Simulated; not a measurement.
# Angle-resolved view of monolayer H-MoSe2, part 2 of 3

Wanted: the bands by layer, the work function or ionisation potential, and valence spectra of monolayer H-MoSe2.

From the literature, measured:
- Band energy, valence band maximum at K minus that at Gamma: 0.44 eV (micro-ARPES; exfoliated monolayer, graphene cap, graphite support; 110 K; Monolayer on graphite with graphene cap; analyzer energy resolution about 50 meV). “Determination of band offsets, hybridization, and exciton binding in 2D semiconductor heterostructures”, 2017, pmc:5298850.
- Spin–orbit splitting, valence band splitting at K: 180 meV (ARPES (earlier work); monolayer MoSe2; rounded literature value quoted for comparison). Quoted in “Electronic Structure, Surface Doping, and Optical Response in Epitaxial WSe2 Thin Films”, 2016, arxiv:1603.06308.
- Band energy, top valence band (band 1) at Gamma, depth below VBM at K: 0.39 eV (ARPES, 70 eV photons; ~0.8 ML film on bilayer graphene/SiC; ARPES from earlier work by some of the same group; 40 K; ARPES value from a different measurement than the STS data; monolayer on substrate). Quoted in “Observation of giant bandgap renormalization and excitonic effects in a monolayer transition metal dichalcogenide semiconductor”, 2014, arxiv:1404.2331.

DFT, PBEsol, plane-wave PAW, default files, scalar-relativistic (the session's first sound run).

So far, gap on the k-mesh (eV): step 2 (relaxing the atoms) 1.50.

### 3. Bands by layer (continued)

A(k,E), total over k along the path and E. Zero: valence-band maximum.

Ten even steps from '0' (0.0 eV⁻¹) to '9' (6.4 eV⁻¹), each cell a mean:
```
000222210000000000222322222100
000000012200100122101223231000
232100000269896300121000002332
223344444551014554300122322112
001332233100000033455422222100
220001100000000000000000000122
000000000000000000000000000000
000000000000000000000000000000
222000000111111100000000011222
000222235310001133100254210000
000013211125653223554200200000
001210232221211343332211131000
221012002357575312310011113222
000110132420002410022222110100
345322223100000032000000112453
132234420000000002442222222321
200021000000000000022100000002
223322221000000002220222221122
222210001221112210012100003432
000000000001110000000122220000
000000000000000000000000000000
000000000000000000000000000000
```
Columns: k along the path (Å⁻¹) from 0 to 3.01; rows upwards: E (eV) from -6.95 to 4.24.

A(k,E), top over k along the path and E. Zero: valence-band maximum.

Values in eV⁻¹, 12 rows by 16 columns, each cell a mean:
```
0.02 0.08 0.19 0.24 0.25 0.08 0.08 0.05 0.14 0.25 0.26 0.39 0.42 0.41 0.14 0.02
0.33 0.28 0.19 0.08 0.27 0.97 1.09 1.10 0.53 0.27 0.19 0.08 0.05 0.09 0.29 0.32
0.05 0.11 0.25 0.48 0.46 0.13 0.02 0.04 0.34 0.39 0.33 0.19 0.10 0.08 0.06 0.05
0.01 0.01 0.01 0.02 0.01 0.01 0.01 0.01 0.01 0.01 0.01 0.01 0.01 0.01 0.01 0.01
0.08 0.09 0.02 0.02 0.05 0.16 0.15 0.16 0.10 0.02 0.01 0.02 0.03 0.12 0.11 0.09
0.01 0.05 0.35 0.45 0.49 0.32 0.35 0.34 0.41 0.51 0.37 0.42 0.46 0.19 0.02 0.01
0.24 0.30 0.23 0.26 0.27 0.39 0.45 0.42 0.30 0.39 0.38 0.31 0.27 0.46 0.36 0.26
0.41 0.49 0.33 0.28 0.38 0.24 0.05 0.12 0.34 0.15 0.18 0.20 0.18 0.23 0.58 0.42
0.52 0.37 0.45 0.45 0.11 0.01 0.01 0.01 0.04 0.37 0.52 0.27 0.26 0.22 0.28 0.46
0.46 0.54 0.41 0.20 0.16 0.03 0.01 0.01 0.10 0.21 0.26 0.38 0.32 0.35 0.33 0.49
0.11 0.05 0.02 0.01 0.03 0.17 0.22 0.20 0.10 0.01 0.06 0.25 0.32 0.32 0.27 0.12
0.01 0.01 0.00 0.00 0.00 0.00 0.00 0.00 0.00 0.00 0.00 0.01 0.01 0.01 0.01 0.01
```
Columns: k along the path (Å⁻¹) from 0 to 3.01; rows upwards: E (eV) from -6.95 to 4.24.

A(k,E), middle over k along the path and E. Zero: valence-band maximum.

Values in eV⁻¹, 12 rows by 16 columns, each cell a mean:
```
0.08 0.21 0.37 0.35 0.30 0.08 0.07 0.05 0.15 0.31 0.34 0.60 0.66 0.68 0.35 0.08
0.99 1.00 0.49 0.21 0.41 1.03 0.97 1.07 0.67 0.50 0.39 0.19 0.28 0.52 0.96 0.95
0.57 0.65 1.14 1.26 0.81 0.17 0.02 0.04 0.52 0.77 1.06 1.18 1.15 0.89 0.68 0.56
0.13 0.04 0.04 0.04 0.02 0.01 0.01 0.01 0.02 0.02 0.03 0.03 0.03 0.03 0.04 0.14
0.64 0.54 0.06 0.03 0.10 0.30 0.27 0.30 0.20 0.03 0.02 0.03 0.04 0.35 0.57 0.67
0.03 0.23 0.61 0.59 0.49 0.34 0.74 0.53 0.35 0.68 0.85 0.70 0.56 0.25 0.05 0.03
0.20 0.17 0.16 0.36 0.65 0.96 1.05 1.01 0.87 0.70 0.20 0.18 0.17 0.27 0.22 0.21
0.11 0.28 0.27 0.30 0.52 0.62 0.26 0.44 0.60 0.17 0.27 0.29 0.26 0.24 0.30 0.13
0.52 0.37 0.43 0.47 0.22 0.02 0.01 0.02 0.08 0.44 0.46 0.42 0.48 0.40 0.43 0.47
0.21 0.35 0.36 0.35 0.31 0.06 0.02 0.03 0.19 0.41 0.32 0.15 0.11 0.14 0.18 0.22
0.08 0.03 0.02 0.01 0.06 0.34 0.44 0.40 0.19 0.02 0.07 0.18 0.17 0.16 0.12 0.09
0.00 0.00 0.00 0.00 0.00 0.01 0.01 0.01 0.01 0.00 0.00 0.01 0.01 0.01 0.00 0.00
```
Columns: k along the path (Å⁻¹) from 0 to 3.01; rows upwards: E (eV) from -6.95 to 4.24.

Peaks of A(k,E) at the labelled points: for each region the eleven nearest the zero at most, each over 6 % of that point's highest, and the highest may be left out; weight and spread sum the levels within three half widths or 0.3 eV, so near peaks share levels. Peaks of the spectral function, the first 40 of 81 rows:

```tsv
point	weight on	E (eV)	A (1/eV)	weight near the peak	rms spread of levels (eV)
K	total	-5.13	6.341	1	0
K	total	-4.59	6.487	1	0
K	total	-4.05	6.492	1	0
K	total	-3.43	6.422	1	0
K	total	-2.97	6.358	1	0
K	total	-2.09	6.328	1	0
K	total	-0.01	6.152	1	0
K	total	1.51	6.161	1	0
K	total	2.65	6.415	1	0
K	total	3.19	6.426	1	0
K	top	-5.13	1.536	0.241	0
K	top	-4.59	2.059	0.318	0
K	top	-4.05	1.831	0.282	0
K	top	-3.43	1.5	0.231	0
K	top	-2.97	2.468	0.391	0
K	top	-2.09	1.625	0.257	0
K	top	-0.01	0.545	0.088	0
K	top	1.51	0.245	0.039	0
K	top	2.65	1.486	0.233	0
K	top	3.19	0.68	0.105	0
K	middle	-5.13	1.153	0.183	0
K	middle	-4.59	0.466	0.069	0
K	middle	-4.05	1.179	0.181	0
K	middle	-3.43	2.399	0.38	0
K	middle	-2.97	0.264	0.036	0
K	middle	-2.09	1.45	0.229	0
K	middle	-0.01	4.361	0.71	0
K	middle	1.51	3.838	0.624	0
K	middle	2.65	2.43	0.376	0
K	middle	3.19	4.14	0.647	0
Γ	total	-5.49	6.137	1	0
Γ	total	-2.19	12.61	2	0
Γ	total	-1.83	6.603	1	0
Γ	total	-1.17	12.77	2	0
Γ	total	-0.25	6.323	1	0
Γ	total	2.95	12.8	4	0.14
Γ	total	3.23	12.72	4	0.14
Γ	top	-5.49	1.269	0.207	0
Γ	top	-2.19	1.226	0.19	0
Γ	top	-1.83	2.02	0.316	0
```

The DOS has structure finer than the step of the table below, so its rows give means over 1 eV, whole bins alone (the curve runs from -16.1 to 6.13 eV). Peaks (eV: height): total -12.4: 4.51, -3.8: 5.67, 1.9: 5.22, 2.3: 6.06; Se 4p -4.8: 2.69, -3.8: 3.47, -3.1: 2.97, -1.7: 2.74; Mo 4d -0.7: 2.04, 1.9: 3.53, 2.3: 3.76, 4.0: 1.69; Se 4s -12.4: 3.84; Mo 5s -14.0: 0.215, -13.7: 0.215, -3.8: 0.240, 5.8: 0.382.

* holds the states left over by the projection beside any projected weight of its own. The DOS by E, zero at the valence-band maximum; means over each step; values in states/eV/cell:

```tsv
E (eV)	total	Se 4p	Mo 4d	Se 4s	Mo 5s	Mo 5p*
-15	5.6e-4	5.9e-6	0	3.4e-4	2.1e-4	0
-14	0.469	0.0133	0.00481	0.307	0.142	0.00200
-13	1.97	0.0652	0.123	1.65	0.117	0.0177
-12	1.56	0.0221	0.192	1.32	0.0121	0.00782
-11	0	0	0	0	0	0
-10	0	0	0	0	0	0
-9	0	0	0	0	0	0
-8	0	0	0	0	0	0
-7	0	0	0	0	0	0
-6	0.259	0.179	0.0488	0.00651	0.0213	0.00387
-5	2.56	1.64	0.746	0.0518	0.0881	0.0375
-4	2.22	1.40	0.584	0.129	0.0774	0.0393
-3	2.48	1.49	0.889	0.0455	0.0212	0.0327
-2	2.82	1.71	0.994	0.0586	0.0104	0.0447
-1	2.76	1.56	1.10	0.0330	0.0186	0.0585
0	0.897	0.262	0.606	0.00611	0.00710	0.0160
1	0.0225	0.00419	0.0168	5.6e-5	0.00108	3.4e-4
2	3.60	1.08	2.33	0.0523	0.0496	0.0953
3	2.41	1.03	1.19	0.0669	0.00934	0.112
4	1.92	0.919	0.858	0.0676	8.9e-6	0.0742
5	0.424	0.0267	0.0289	0.0131	0.0331	0.322
```

Sums over each group's atoms; a table of it gives point samples, which can step over narrow peaks. The DOS of the group by E, zero at the valence-band maximum; values in states/eV:

```tsv
E (eV)	layer 2: Mo 4d	layer 1: Se 4p	layer 3: Se 4p	layer 1: Se 4s	layer 3: Se 4s	layer 2: Mo 5s
-15	0	0	0	0	0	0
-14	0.00439	0.00717	0.00717	0.188	0.188	0.190
-13	0.0872	0.0312	0.0312	0.772	0.772	0.0948
-12	0.0648	0.00104	0.00104	0.181	0.181	1.7e-4
-11	0	0	0	0	0	0
-10	0	0	0	0	0	0
-9	0	0	0	0	0	0
-8	0	0	0	0	0	0
-7	0	0	0	0	0	0
-6	0.00458	0.00967	0.00967	3.0e-4	3.0e-4	0.00241
-5	1.03	1.06	1.06	0.0282	0.0282	0.124
-4	0.445	0.547	0.547	0.0469	0.0469	0.0527
-3	1.35	1.30	1.30	0.0313	0.0313	0.0217
-2	0.889	0.687	0.687	0.0291	0.0291	0.00351
-1	0.759	0.766	0.766	0.00982	0.00982	0.0185
0	0.285	0.0380	0.0380	2.2e-4	2.2e-4	0.00269
1	5.5e-5	4.4e-6	4.4e-6	0	0	4.3e-6
2	2.96	0.614	0.614	0.0166	0.0166	0.0338
3	1.11	0.501	0.501	0.0263	0.0263	0.00791
4	1.37	0.773	0.773	0.0427	0.0427	0
5	0.00830	0.00657	0.00657	0.00781	0.00781	0.0324
```

This run's widths, added to any smearing of the DOS itself: Gaussian 0.6 eV, Lorentzian 0.1 eV plus 0.08 an eV of depth. Table of intensity by binding energy, zero at the valence-band maximum; values in % of the maximum within 13 eV:

```tsv
binding energy (eV)	21.2 eV	40.8 eV	60 eV	1486.7 eV	5950 eV
-1	2.27	2.33	2.47	2.47	1.08
0	30.3	39.0	39.6	30.1	8.95
1	88.5	84.0	81.9	87.5	32.9
2	88.6	80.5	79.0	88.8	35.3
3	85.0	76.5	75.3	85.6	34.7
4	67.4	56.2	57.8	72.0	34.0
5	66.2	55.4	54.3	67.5	29.2
6	14.5	11.7	12.1	15.7	7.67
7	3.10	2.85	3.71	4.33	2.79
8	1.48	1.67	2.98	3.23	2.72
9	0.893	1.46	3.62	3.72	3.76
10	0.606	1.88	6.02	5.99	6.70
11	0.441	4.07	15.1	14.7	17.2
12	-	15.8	61.5	59.5	70.6
13	-	17.1	72.4	71.4	85.9
14	-	6.16	27.8	28.1	34.2
15	-	2.15	9.26	9.34	11.3
16	-	1.02	4.07	4.08	4.85
```

Maxima picked by a test of local sharpness, so broad peaks and shoulders can be missing; peaks within 0.45 eV of a curve's cut are left out. Valence peaks, by row:

```tsv
photon energy (eV)	binding energy (eV)	height (% of the maximum within 13 eV)	main shell	its share (%)
21.2	4.85	68.69	Se 4p	69.5
21.2	3	85.15	Se 4p	64.8
21.2	1.65	100	Se 4p	66.95
21.2	0.7998	90.44	Se 4p	53.3
40.8	12.5	21.3	Se 4s	56.45
40.8	4.85	57.58	Mo 4d	64.61
40.8	2.9	77.14	Mo 4d	70.49
40.8	1.7	87.23	Mo 4d	67.76
40.8	0.6498	100	Mo 4d	82.22
60	12.55	85.8	Se 4s	88.76
60	4.85	56.45	Mo 4d	68.4
60	2.95	75.79	Mo 4d	73.88
60	1.7	85.07	Mo 4d	72.13
60	0.5998	100	Mo 4d	86.25
1487	12.55	83.66	Se 4s	91.87
1487	4.85	69.86	Se 4p	64.58
1487	3.05	85.89	Se 4p	61.11
1487	1.65	100	Se 4p	63.26
1487	0.7998	89.41	Se 4p	50.95
5950	12.55	100	Se 4s	97.57
5950	4.85	30.04	Se 4p	70.73
5950	3.65	39.37	Se 4p	61.43
5950	1.65	40.56	Se 4p	73.44
```

From the valence-band maximum. Table of planar mean, electrostatic potential by z:

```tsv
z (Å)	planar mean, electrostatic potential (eV)
0.0	5.40
0.5	5.40
1.0	5.40
1.5	5.40
2.0	5.40
2.5	5.40
3.0	5.40
3.5	5.40
4.0	5.39
4.5	5.39
5.0	5.36
5.5	5.24
6.0	4.71
6.5	2.12
7.0	-3.35
7.5	-4.66
8.0	-5.24
8.5	-8.51
9.0	-16.4
9.5	-12.7
10.0	-5.68
10.5	-4.92
11.0	-4.18
11.5	-0.705
12.0	4.04
12.5	5.10
13.0	5.33
13.5	5.38
14.0	5.39
14.5	5.40
15.0	5.40
15.5	5.40
16.0	5.40
16.5	5.40
17.0	5.40
17.5	5.40
18.0	5.40
```

Shapes are the site's partial DOS without matrix elements, which overweights lines from ligand s bands. Table of intensity by emission energy less the core level's binding energy, zero at the valence-band maximum; read off at these points; values in % of the unpolarised maximum:

```tsv
emission energy less the core level's binding energy (eV)	Se K-beta valence	Se K-beta valence, E along x	Se K-beta valence, E along y	Se K-beta valence, E along z	Se L3-N1	Mo L-beta2
-16.0	2.23	2.23	2.23	2.23	11.3	2.56
-15.0	2.85	2.87	2.87	2.81	22.6	3.80
-14.0	3.76	3.82	3.82	3.64	50.1	6.31
-13.0	4.72	4.82	4.82	4.53	92.8	10.3
-12.0	5.26	5.34	5.34	5.11	81.1	11.0
-11.0	5.86	5.92	5.92	5.73	34.0	7.90
-10.0	7.23	7.32	7.32	7.04	15.5	6.63
-9.0	9.83	10.0	10.0	9.43	8.71	7.28
-8.0	14.7	15.1	15.1	13.8	5.74	9.80
-7.0	24.5	25.7	25.7	22.2	4.45	15.8
-6.0	44.8	47.3	47.3	39.8	4.71	30.8
-5.0	72.3	74.3	74.3	68.3	6.75	55.4
-4.0	90.7	87.6	87.6	96.8	9.95	72.8
-3.0	99.1	94.9	94.9	108	7.94	89.5
-2.8	99.6	95.1	95.1	109	7.17	92.0
-2.4	100.0	94.3	94.3	111	6.38	95.7
-2.0	99.4	91.8	91.8	115	6.42	98.3
-1.8	98.3	89.9	89.9	115	6.40	99.2
-1.0	84.1	75.4	75.4	102	4.73	99.3
0.0	50.5	45.7	45.7	60.1	2.35	69.0
1.0	26.1	23.8	23.8	30.5	1.24	29.0
```

Sums over each group's atoms; left-over states aren't shared out by site. Site centres, by row:

```tsv
group	element	shell	occupied states	centre of occupied part (eV)	centre up to the window's top (eV)
layer 1	Se	4s	1.803	-11.87	-11
layer 1	Se	4p	4.165	-3.033	-1.398
layer 2	Mo	5s	0.5149	-8.971	-4.327
layer 2	Mo	4d	5.283	-3.012	-0.4037
layer 3	Se	4s	1.803	-11.87	-11
layer 3	Se	4p	4.165	-3.033	-1.398
```

The broadened DOS, unweighted empty DOS by E, zero at the valence-band maximum; read off at these points:

```tsv
E (eV)	broadened DOS, unweighted empty DOS (states/eV/cell)
-0.97	0
-0.77	0
-0.57	0
-0.27	0
-0.07	0
0.03	0
0.13	0
0.33	0
0.63	4.2e-4
0.83	0.00511
1.03	0.0411
1.23	0.219
1.53	1.25
1.73	2.46
1.93	3.51
2.13	4.08
2.23	4.19
2.43	4.08
2.63	3.60
2.83	2.99
3.03	2.38
3.33	1.69
3.53	1.58
3.73	1.83
3.93	2.18
4.03	2.23
4.23	1.87
4.43	1.13
4.63	0.547
4.83	0.337
5.13	0.518
5.33	0.791
5.53	1.11
```

The spectra weight each projected shell by its atomic cross section (Dirac–Hartree–Slater) and angular factor, for linear light with the analyser at 0° from the polarisation. Broadening, on top of any smearing of the DOS itself: a Gaussian of 0.6 eV and a Lorentzian of 0.1 eV plus 0.08 times the binding energy (full widths), Fermi edge at 20 K. Each atom is damped by exp[−depth/(λ cos θ)], θ = 75° from the normal, λ from the universal curve. Curves are cut 10 eV under the photon energy, above any shell that the free atom's threshold puts out of reach, or at the lower edge of the window: 11.2 eV at 21.2 eV, 16.1 eV at 40.8 eV, 16.1 eV at 60 eV, 16.1 eV at 1486.7 eV and 16.1 eV at 5950 eV. A star in tables and legends marks shells that hold the states left over by the projection (0.9 % of the filled ones), a stand-in for orbitals that the files don't project on. Dipole terms alone, which is rough above 3 keV; no background, satellites or final-state effects.

Share of each shell in the spectrum's area (%), by photon energy:

```tsv
shell	21.2 eV	40.8 eV	60 eV	1486.7 eV	5950 eV
Se 4s	0.0	7.1	33.7	31.8	61.8
Se 4p	63.4	25.7	13.7	41.2	29.7
Mo 5s	0.0	0.2	0.5	0.9	1.9
Mo 4d	36.6	67.0	52.1	25.9	6.4
```

Cross sections used, in Mb an electron:

```tsv
shell	21.2 eV	40.8 eV	60 eV	1486.7 eV	5950 eV
Se 4s	-	0.075	0.091	0.0011	6.6e-5
Se 4p	2.0	0.14	0.044	6.9e-4	1.9e-5
Mo 5s	0.022	0.027	0.023	2.2e-4	1.5e-5
Mo 4d	5.0	1.6	0.24	8.4e-4	8.0e-6
```

Regions along c: top from 10.4 to 14.8 Å, middle from 8.5 to 9.7 Å.

States with weight above 0.08 nearest the zero at K of the zone, within the window kept, -5.8 to 4.3 eV (levels that the program groups as degenerate share a row):

```tsv
E (eV)	weight, total	weight, top	weight, middle
-5.14	1.00	0.24	0.18
-4.59	1.00	0.32	0.07
-4.05	1.00	0.28	0.18
-3.42	1.00	0.23	0.38
-2.96	1.00	0.39	0.04
-2.10	1.00	0.26	0.23
0.00	1.00	0.09	0.71
1.50	1.00	0.04	0.62
2.65	1.00	0.23	0.38
3.19	1.00	0.10	0.65
```

States with weight above 0.08 nearest the zero at Γ of the zone, within the window kept, -5.8 to 4.3 eV (levels that the program groups as degenerate share a row):

```tsv
E (eV)	weight, total	weight, top	weight, middle
-5.50	1.00	0.21	0.41
-2.20	2.00	0.19	1.20
-1.82	1.00	0.32	0.08
-1.17	2.00	0.29	0.71
-0.24	1.00	0.17	0.33
2.94	2.00	0.55	0.46
3.22	2.00	0.62	0.56
```

States with weight above 0.08 nearest the zero at M of the zone, within the window kept, -5.8 to 4.3 eV (levels that the program groups as degenerate share a row):

```tsv
E (eV)	weight, total	weight, top	weight, middle
-4.82	1.00	0.34	0.09
-3.88	1.00	0.21	0.41
-2.82	1.00	0.19	0.27
-1.86	1.00	0.29	0.17
-0.71	1.00	0.14	0.44
-0.65	1.00	0.32	0.13
1.95	1.00	0.04	0.82
2.38	1.00	0.08	0.63
3.62	1.00	0.19	0.32
4.17	1.00	0.25	0.34
```

The largest force component on a free atom is 0.057 eV/Å, a little over the usual target of 0.03 eV/Å.

Cost of the run (SCF, states at listed k-points, fields at the nuclei and DOS, PBEsol, MoSe2, 3 atoms, k-mesh 12×12×1, cutoff 420 eV): 7.1 s of wall time on 4 threads of Arm Neoverse V2, shared host.

[end of part 2 of 3]

[Logs are printed without paths, hosts, clocks, repeated set-up lines and the standing remarks that a program may print on its own settings, such as how far it seeks lower states.]

[Hosts, paths, dates, database ids (printed as entryN), source tags and the programs' standing remarks are cut or masked in the printed files.]

[Maps of the electrostatic potential energy from the program leave out the sawtooth potential of an applied field or a dipole correction, so their vacuum need not be flat; work functions include it.]
